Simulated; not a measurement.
# The vacancy V_C (site 1) in SiC (P6_3mc) at charge +2

Aim: the structure, spin and electronic states of V_C (site 1) in SiC (P6_3mc) with charge +2. The model is a cell of 108 host atoms with 1 C taken out.

Method: plane-wave PAW DFT, r2SCAN; relaxation and single points of a defect supercell at fixed charge in a uniform background.

**1. The structure**

The cell holds 107 atoms: 54 Si and 53 C. Its edges and angles: a = 9.236 Å, b = 9.236 Å, c = 15.108 Å, α = 90.0°, β = 90.0°, γ = 120.0°. It derives from SiC (space group P6_3mc). Nearest the centre at fractional (0.556, 0.444, 0.542): Si88 at 1.89 Å, Si53 at 1.89 Å, Si100 at 1.89 Å, Si51 at 1.89 Å, C47 at 3.08 Å, C94 at 3.08 Å, C106 at 3.08 Å, C11 at 3.08 Å. The cell carries charge +2.

Known beforehand: the electronic dielectric constant, (7.09, 7.09, 7.35), and the static one, (10.43, 10.43, 10.95), computed on the host (DFPT, PBEsol, on the r2SCAN cell), and a cell off the functional's own equilibrium shifts the ionic part.

The cell's shortest repeat is 9.2 Å.

**2. Relaxing the atoms, r2SCAN**

Each atom starts 0.05 Å or so off its site in a random direction: a symmetric start keeps its symmetry, and would miss off-centre moves and Jahn–Teller distortions. Forces are taken at one point at (¼, ¼, ¼). The cell holds 2 electrons fewer than the neutral one, with a uniform background that keeps it neutral on the whole.

The input, qp2.relax/input.yaml:

```yaml
crystal:
  lattice:
    - [3.07866498, 0.0, 0.0]
    - [-1.53933249, 2.66620208, 0.0]
    - [0.0, 0.0, 15.1078644]
  atoms:
    - { symbol: Si, position: [0.33333333, 0.66666667, 0.8329854] }
    - { symbol: Si, position: [0.66666667, 0.33333333, 0.3329854] }
    - { symbol: Si, position: [0.66666667, 0.33333333, 0.66650102] }
    - { symbol: Si, position: [0.33333333, 0.66666667, 0.16650102] }
    - { symbol: Si, position: [0.0, 0.0, 0.49972248] }
    - { symbol: Si, position: [0.0, 0.0, 0.99972248] }
    - { symbol: C, position: [0.0, 0.0, 0.87436694] }
    - { symbol: C, position: [0.0, 0.0, 0.37436694] }
    - { symbol: C, position: [0.33333333, 0.66666667, 0.70799668] }
    - { symbol: C, position: [0.66666667, 0.33333333, 0.20799668] }
    - { symbol: C, position: [0.66666667, 0.33333333, 0.54152848] }
    - { symbol: C, position: [0.33333333, 0.66666667, 0.04152848] }
  supercell: [3, 3, 1]
  defects: [{ vacancy: 58 }]
total_charge: 2
basis:
  ecutwfc: 500
  xc_grid: 2
hamiltonian:
  xc: r2scan
  pseudopotentials: { kind: paw, paw: { folder: soft_1 } }
kpoints:
  mp_grid: { grid: [1, 1, 1], shift: [0.25, 0.25, 0.25] }
scf:
  occupations: { method: fixed }
  max_iter: 60
output:
  forces: true
  charged_corrections:
    epsilon: [7.09, 7.09, 7.35]
    static_epsilon: [10.43, 10.43, 10.95]
relax:
  f_tol: 0.02
  max_steps: 80
  random_displacement: { amplitude: 0.05, seed: 7306 }
checkpoint:
  write: "../qp2.relax.run"
  compress: false
  write_wavefunctions: true
  write_every: 100000
```

On the command line:

```console
$ dft run input.yaml --threads 4 --pin off --max-ram 15073MiB --backend cpu --events-out ev --progress --plain --runs-dir out
```

Numbers of over 12 decimals in the logs are rounded to 6 here.

Output:

```text
[... repeated set-up lines and file paths are left out, and long positions are rounded to six places ...]
Engine: dft, aarch64-unknown-linux-gnu
Pseudopotentials: kind: paw
Pseudopotential: Si, paw, valence charge 4, recommended cutoff 500 eV (meta_gga), soft_1/Si.paw
Pseudopotential: C, paw, valence charge 4, recommended cutoff 500 eV (meta_gga), soft_1/C.paw
Functional definition: r2SCAN
  parameter k0 = 0.174
  parameter k1 = 0.065
  parameter a1 = 4.9479
  exchange = r2scan_x(k0 = k0, k1 = k1, a1 = a1)
  correlation = r2scan_c
Crystal: 107 atoms, lattice volume = 1116.095 Å³
Basis set: ecut = 500 eV, 28399 PW (Γ), exchange–correlation on 144×144×240 points (8 copies of the dense FFT grid, shifted against one another)
Bands: 320, of which v1, the nominal top of the filled ones, is band 213 counted from 1 (212 counted from 0)
Symmetry: 1 space group operations
k-points: 1
Non-local potential: Si, projectors of the file, l = 0: 2, l = 1: 2, l = 2: 1
Non-local potential: C, projectors of the file, l = 0: 2, l = 1: 2, l = 2: 1
PAW form: soft (Blöchl's): semilocal exchange-correlation on the pseudo side does not see the compensation charge
PAW frozen core: Si, regenerated for the run's functional (the file was generated under x = pbe(κ = 0.804, μ = 0.219515), c = pbe(β = 0.066725))
PAW frozen core: C, regenerated for the run's functional (the file was generated under x = pbe(κ = 0.804, μ = 0.219515), c = pbe(β = 0.066725))
PAW one-centre angular grid: Si, 302 points (default); XC on 160 Gauss nodes
PAW one-centre angular grid: C, 302 points (default); XC on 219 of its mesh's 2255 points in the sphere
Initial density: superposition of atomic densities (chi_scale 0.1, normalization cell, long waves kept (reshape's long-wave potential 0.13 eV rms))
Initial wavefunctions: pseudopotential atomic-orbital guess
Functional: x = r2scan, c = r2scan; τ floored in thin density (d = 2e-4 eV/Å³)
SCF iter   1: F=—  HF=-47959.265400 eV  |F-HF|=—  |Δ(HF+E_count)|=         —  Δρ=1.34e-1  dr2=2.56e2  dr2_τ=2.75e1  ethr=3.10e-3  ⟨swp⟩=5.0  Hψ=1102  notcnv=0  defer=104
preconditioner: auto → Resta (q_TF=auto, 2.324 Å⁻¹)  ε∞=3.9  [insulator: Δε(μ)=3.273 eV  Ē_g=13.580 eV  n_scr=244 (ndim 8)  ℏωp=22.9 eV  f_vac=0.000  ε∞_Penn≈3.9]
SCF iter   2: F=—  HF=-47894.920614 eV  |F-HF|=—  |Δ(HF+E_count)|=    6.43e1  Δρ=4.86e-2  dr2=2.48e1  dr2_τ=2.97e0  ethr=3.10e-3  ⟨swp⟩=4.0  Hψ=671  notcnv=0  defer=104
SCF iter   3: F=—  HF=-47896.533483 eV  |F-HF|=—  |Δ(HF+E_count)|=    1.61e0  Δρ=1.88e-2  dr2=2.60e0  dr2_τ=8.40e-2  ethr=3.10e-3  ⟨swp⟩=3.0  Hψ=500  notcnv=0  defer=104
SCF iter   4: F=—  HF=-47897.070950 eV  |F-HF|=—  |Δ(HF+E_count)|=   5.37e-1  Δρ=1.77e-3  dr2=5.20e-2  dr2_τ=3.04e-3  ethr=6.10e-4  ⟨swp⟩=3.0  Hψ=436  notcnv=0  defer=105
SCF iter   5: F=—  HF=-47897.070693 eV  |F-HF|=—  |Δ(HF+E_count)|=   2.57e-4  Δρ=5.34e-4  dr2=6.32e-3  dr2_τ=2.00e-4  ethr=1.22e-5  ⟨swp⟩=3.0  Hψ=385  notcnv=0  defer=105
SCF iter   6: F=—  HF=-47897.070560 eV  |F-HF|=—  |Δ(HF+E_count)|=   1.33e-4  Δρ=1.57e-4  dr2=2.65e-4  dr2_τ=1.83e-5  ethr=1.48e-6  ⟨swp⟩=3.0  Hψ=495  notcnv=0  defer=105
SCF iter   7: F=—  HF=-47897.070651 eV  |F-HF|=—  |Δ(HF+E_count)|=   9.12e-5  Δρ=4.79e-5  dr2=4.30e-5  dr2_τ=2.52e-6  ethr=6.23e-8  ⟨swp⟩=2.0  Hψ=422  notcnv=0  defer=105
SCF iter   8: F=-47897.070651 eV  HF=-47897.070651 eV  |F-HF|=3.07e-7  |Δ(HF+E_count)|=   1.37e-7  Δρ=1.07e-5  dr2=1.43e-6  dr2_τ=1.33e-7  ethr=2.35e-9  ⟨swp⟩=4.0  Hψ=910  notcnv=0
SCF 1 converged in 8 iterations: F = -47897.070651 eV  dr2 = 1.43e-6
  greatest PAW one-centre occupation: 0.668 electrons in one spin orbital (limit 2), on the C atom at site 55 (counted from 0), in its partial waves of l = 0
relax step   1: F+E_penalty+E_count = -47897.07065082 eV  Δ(F+E_penalty+E_count) = +0.000e0 eV  max|allowed force component| = 2.279e0 eV/Å  Δτ_max = 0.0000 Å  (8 SCF iters, dr2 threshold 1.00e-5 eV, accepted)
[... the SCF cycles and remarks between the steps are left out from here to the last step ...]
relax step   2: F+E_penalty+E_count = -47900.08522835 eV  Δ(F+E_penalty+E_count) = -3.015e0 eV  max|allowed force component| = 1.366e0 eV/Å  Δτ_max = 0.1789 Å  (6 SCF iters, dr2 threshold 1.00e-4 eV, accepted)
relax step   3: F+E_penalty+E_count = -47901.11256424 eV  Δ(F+E_penalty+E_count) = -1.027e0 eV  max|allowed force component| = 1.213e-1 eV/Å  Δτ_max = 0.0683 Å  (6 SCF iters, dr2 threshold 1.00e-4 eV, accepted)
relax step   4: F+E_penalty+E_count = -47901.11018468 eV  Δ(F+E_penalty+E_count) = +2.380e-3 eV  max|allowed force component| = 1.351e-1 eV/Å  Δτ_max = 0.0203 Å  (5 SCF iters, dr2 threshold 9.20e-7 eV, rejected (line search))
SCF iter   1: F=—  HF=-47901.117799 eV  |F-HF|=—  |Δ(HF+E_count)|=         —  Δρ=4.42e-4  dr2=3.49e-3  dr2_τ=6.68e-4  ethr=9.47e-6  ⟨swp⟩=5.0  Hψ=612  notcnv=0  defer=105
SCF iter   2: F=—  HF=-47901.117858 eV  |F-HF|=—  |Δ(HF+E_count)|=   5.88e-5  Δρ=2.66e-4  dr2=7.40e-4  dr2_τ=6.72e-6  ethr=8.19e-7  ⟨swp⟩=3.0  Hψ=505  notcnv=0  defer=105
SCF iter   3: F=—  HF=-47901.117796 eV  |F-HF|=—  |Δ(HF+E_count)|=   6.23e-5  Δρ=5.83e-5  dr2=3.09e-5  dr2_τ=1.80e-6  ethr=1.74e-7  ⟨swp⟩=2.0  Hψ=381  notcnv=0  defer=104
SCF iter   4: F=—  HF=-47901.117388 eV  |F-HF|=—  |Δ(HF+E_count)|=   4.08e-4  Δρ=1.17e-5  dr2=1.67e-6  dr2_τ=1.44e-7  ethr=7.25e-9  ⟨swp⟩=2.0  Hψ=425  notcnv=0  defer=101
SCF iter   5: F=—  HF=-47901.117388 eV  |F-HF|=—  |Δ(HF+E_count)|=   4.04e-7  Δρ=3.22e-6  dr2=1.26e-7  dr2_τ=1.24e-8  ethr=3.92e-10  ⟨swp⟩=2.0  Hψ=434  notcnv=0  defer=101
SCF iter   6: F=-47901.117388 eV  HF=-47901.117388 eV  |F-HF|=1.03e-9  |Δ(HF+E_count)|=   4.48e-8  Δρ=7.46e-7  dr2=5.91e-9  dr2_τ=4.60e-10  ethr=2.35e-11  ⟨swp⟩=4.0  Hψ=910  notcnv=0
SCF 5 converged in 6 iterations: F = -47901.117388 eV  dr2 = 5.91e-9
relax step   5: F+E_penalty+E_count = -47901.11738837 eV  Δ(F+E_penalty+E_count) = -4.824e-3 eV  max|allowed force component| = 1.846e-2 eV/Å  Δτ_max = 0.0099 Å  (6 SCF iters, accepted)
NSCF: frozen V_eff on 1 k-points
the band table was solved once a step of the walk had ended and its energy, with any forces and stress, was formed, with the checks that follow a solve (1704 applications of the Hamiltonian). They found nothing against the state; [...]
iter 1 solved again at ethr=1.40e-12 eV; its pass at ethr=3.10e-3 eV (dr2=5.94e-9 eV) is discarded
SCF iter   1: F=—  HF=-47901.117388 eV  |F-HF|=—  |Δ(HF+E_count)|=         —  Δρ=7.47e-7  dr2=5.93e-9  dr2_τ=4.60e-10  ethr=1.40e-12  ⟨swp⟩=3.0  Hψ=1170  notcnv=0
SCF iter   2: F=-47901.117388 eV  HF=-47901.117388 eV  |F-HF|=1.19e-9  |Δ(HF+E_count)|=   1.60e-9  Δρ=4.16e-7  dr2=1.46e-9  dr2_τ=4.93e-11  ethr=1.39e-12  ⟨swp⟩=3.0  Hψ=643  notcnv=0
SCF 6 converged in 2 iterations: F = -47901.117388 eV  dr2 = 1.46e-9
NSCF: frozen V_eff on 1 k-points
the band table was solved once a step of the walk had ended and its energy, with any forces and stress, was formed, with the checks that follow a solve (1042 applications of the Hamiltonian). They found nothing against the state; [...]
SCF converged after 2 iterations
Free energy (F): -47901.117388 eV
Harris-Foulkes:  -47901.117388 eV  (|F-HF|=1.19e-9)
Internal energy: -47901.117388 eV  (E = F + TS)
E sigma→0 (E₀):  -47901.117388 eV
Fermi energy:    9.048664 eV
--- Per-component energies (eV) ---
  E_band       = 1314.274931
  E_kinetic    = 7078.356530
  E_local      = -5282.898915  (includes V_loc(G=0)·N_el)
  E_nonlocal   = 2350.103127
  E_hartree    = 1817.193764
  E_xc         = -5405.588183
  E_vxc        = -6262.169338  (∫ρ·V_xc dr)
  E_paw        = -33370.357579  (= ΣΔE_a)
  E_vpaw       = -494.492603  (= ΣTr[D̂ρ^β])
  E_aug_tail   = 0.000800  (compensation charges beyond the density's cutoff)
  E_vtau       = 290.987803  (kinetic-family band-sum trace: ∫τ·v_τ [+ j·A + Jᵃ·Aᵃ] dr)
  E_ewald      = -15082.486529
  E_core_change = -5.440403  (= ΣΔE_core)
  E_smearing   = -0.000000  (= −TS)
  E_closure    = 0.000000  (closes the sum)
  E_deformation_potential = 35.943400  (in the stress; not in F)
  Σ components = -47901.117388   (vs F -47901.117388, Δ=0.00e0)
--- Forces (eV/Å), atoms counted from 1 ---
  atom   1  Si     0.00241532    -0.00081453    -0.00436303
  atom   2  Si    -0.00184429    -0.00199317     0.00025853
  [... 8 atoms left out ...]
  atom  11  C     -0.00088343     0.00160552     0.00488212
  [... 11 atoms left out ...]
  atom  23  C      0.00166054    -0.00160739     0.00292959
  [... 23 atoms left out ...]
  atom  47  C     -0.00459279     0.00057363     0.00401129
  [... 3 atoms left out ...]
  atom  51  Si    -0.00074407     0.00358857     0.01784449
  [... 1 atom left out ...]
  atom  53  Si    -0.00342230     0.00356860    -0.00577935
  [... 16 atoms left out ...]
  atom  70  C     -0.00410094     0.00186545     0.00419912
  [... 17 atoms left out ...]
  atom  88  Si    -0.00213379     0.00249733    -0.00525149
  [... 5 atoms left out ...]
  atom  94  C      0.00181326     0.00172471     0.00189552
  [... 5 atoms left out ...]
  atom 100  Si     0.00247583    -0.01203840     0.00052255
  [... 5 atoms left out ...]
  atom 106  C      0.00270302     0.00181279     0.00307962
  [... 1 atom left out ...]
  max |Σ_I F_I| component: 6.65e-2 eV/Å
--- Charged-cell corrections in eV (Makov–Payne, q = +2.000 e, ε = [10.430, 10.430, 10.950]) ---
  F (periodic)     = -47901.117388  (uncorrected; the corrections below are reported, never added to it)
  E_corr1          = +0.666091  (monopole, q²α_M/2ε̄L, of the cell on which ε is isotropic)
  F Makov-Payne    = -47900.451298  (F + E_corr1; no measured alignment; for a localised charge, not one spread in a band: unchecked)
  no potential alignment in this run, which stands beside a crystal: run the host's input off dft write-host-input, and read the two finished runs by dft place-levels (neither reads a slab, a wire or a sheet, whose cell leaves a vacuum)
--- Band table (eV) ---
  k-point 0: bands = ["-6.5269", "-6.1823", "-6.0743", "-6.0031", [... 312 left out ...] "17.9621", "18.0174", "18.0322", "18.0580"]
--- Relaxed structure (5 steps of the walk, 4 accepted, 0 SCFs on fresh bases) ---
  F+E_penalty+E_count = -47901.11738837 eV   max|allowed force component| = 1.846e-2 eV/Å
  atoms:
    - { symbol: Si, position: [0.110883, 0.221921, 0.833608] }
    - { symbol: Si, position: [0.221295, 0.109881, 0.331824] }
    [... 8 atoms left out ...]
    - { symbol: C, position: [0.222806, 0.112146, 0.541717] }
    [... 11 atoms left out ...]
    - { symbol: C, position: [0.224194, 0.446626, 0.542131] }
    [... 23 atoms left out ...]
    - { symbol: C, position: [0.553710, 0.111920, 0.541987] }
    [... 3 atoms left out ...]
    - { symbol: Si, position: [0.555766, 0.444375, 0.676557] }
    [... 1 atom left out ...]
    - { symbol: Si, position: [0.318818, 0.326844, 0.496268] }
    [... 16 atoms left out ...]
    - { symbol: C, position: [0.553795, 0.776297, 0.542105] }
    [... 17 atoms left out ...]
    - { symbol: Si, position: [0.671783, 0.328623, 0.497038] }
    [... 5 atoms left out ...]
    - { symbol: C, position: [0.888501, 0.446724, 0.542005] }
    [... 5 atoms left out ...]
    - { symbol: Si, position: [0.673491, 0.681703, 0.496178] }
    [... 5 atoms left out ...]
    - { symbol: C, position: [0.888160, 0.777575, 0.541715] }
    [... 1 atom left out ...]
```

Wall time 2.5 min (4 threads of Arm Neoverse V2, shared host); peak memory 2.9 GiB.

The steps of the relaxation:

```tsv
step	energy less that of the first step (eV)	largest force component (eV/Å)
1	0.0000	2.2787
2	-3.0146	1.3665
3	-4.0419	0.1213
4	-4.0395	0.1351
5	-4.0467	0.0185
```

Relaxation step 4 was tried and not accepted.

The atoms that moved most (Å, from the sites as typed, ahead of the random displacement, the mean shift of all atoms taken out):

```tsv
atom	dx	dy	dz	length
Si51	0.005	-0.004	0.154	0.154
Si100	-0.004	0.117	-0.052	0.128
Si53	-0.102	-0.055	-0.050	0.126
Si88	0.072	-0.041	-0.039	0.091
Si49	0.007	-0.004	0.029	0.030
Si37	0.005	-0.003	0.028	0.029
Si84	0.005	-0.002	0.027	0.028
Si61	-0.021	0.006	-0.016	0.027
```

The largest force component ends at 0.0185 eV/Å, within the tolerance of 0.02 eV/Å. The energy fell by 4.05 eV, counted from the randomly displaced start.

The atoms nearest to the centre after the run:

```tsv
atom	distance (Å)
Si88	1.974
Si53	2.013
Si100	2.018
Si51	2.040
C47	3.063
C94	3.065
C57	3.070
C23	3.071
C45	3.071
C11	3.071
C92	3.072
C70	3.073
C106	3.074
C91	3.075
C56	3.086
C103	3.088
```

[end of part 1 of 2]

[Logs are printed without paths, hosts, clocks, repeated set-up lines and the standing remarks that a program may print on its own settings, such as how far it seeks lower states.]

[Hosts, paths, dates, database ids (printed as entryN), source tags and the programs' standing remarks are cut or masked in the printed files.]

[A defect's name tells the site on which it was built; relaxed atoms can leave that site.]

[For some hosts the program warned that the k-mesh of the response run may be too coarse for force constants and the static dielectric constant; such warnings are not shown here.]
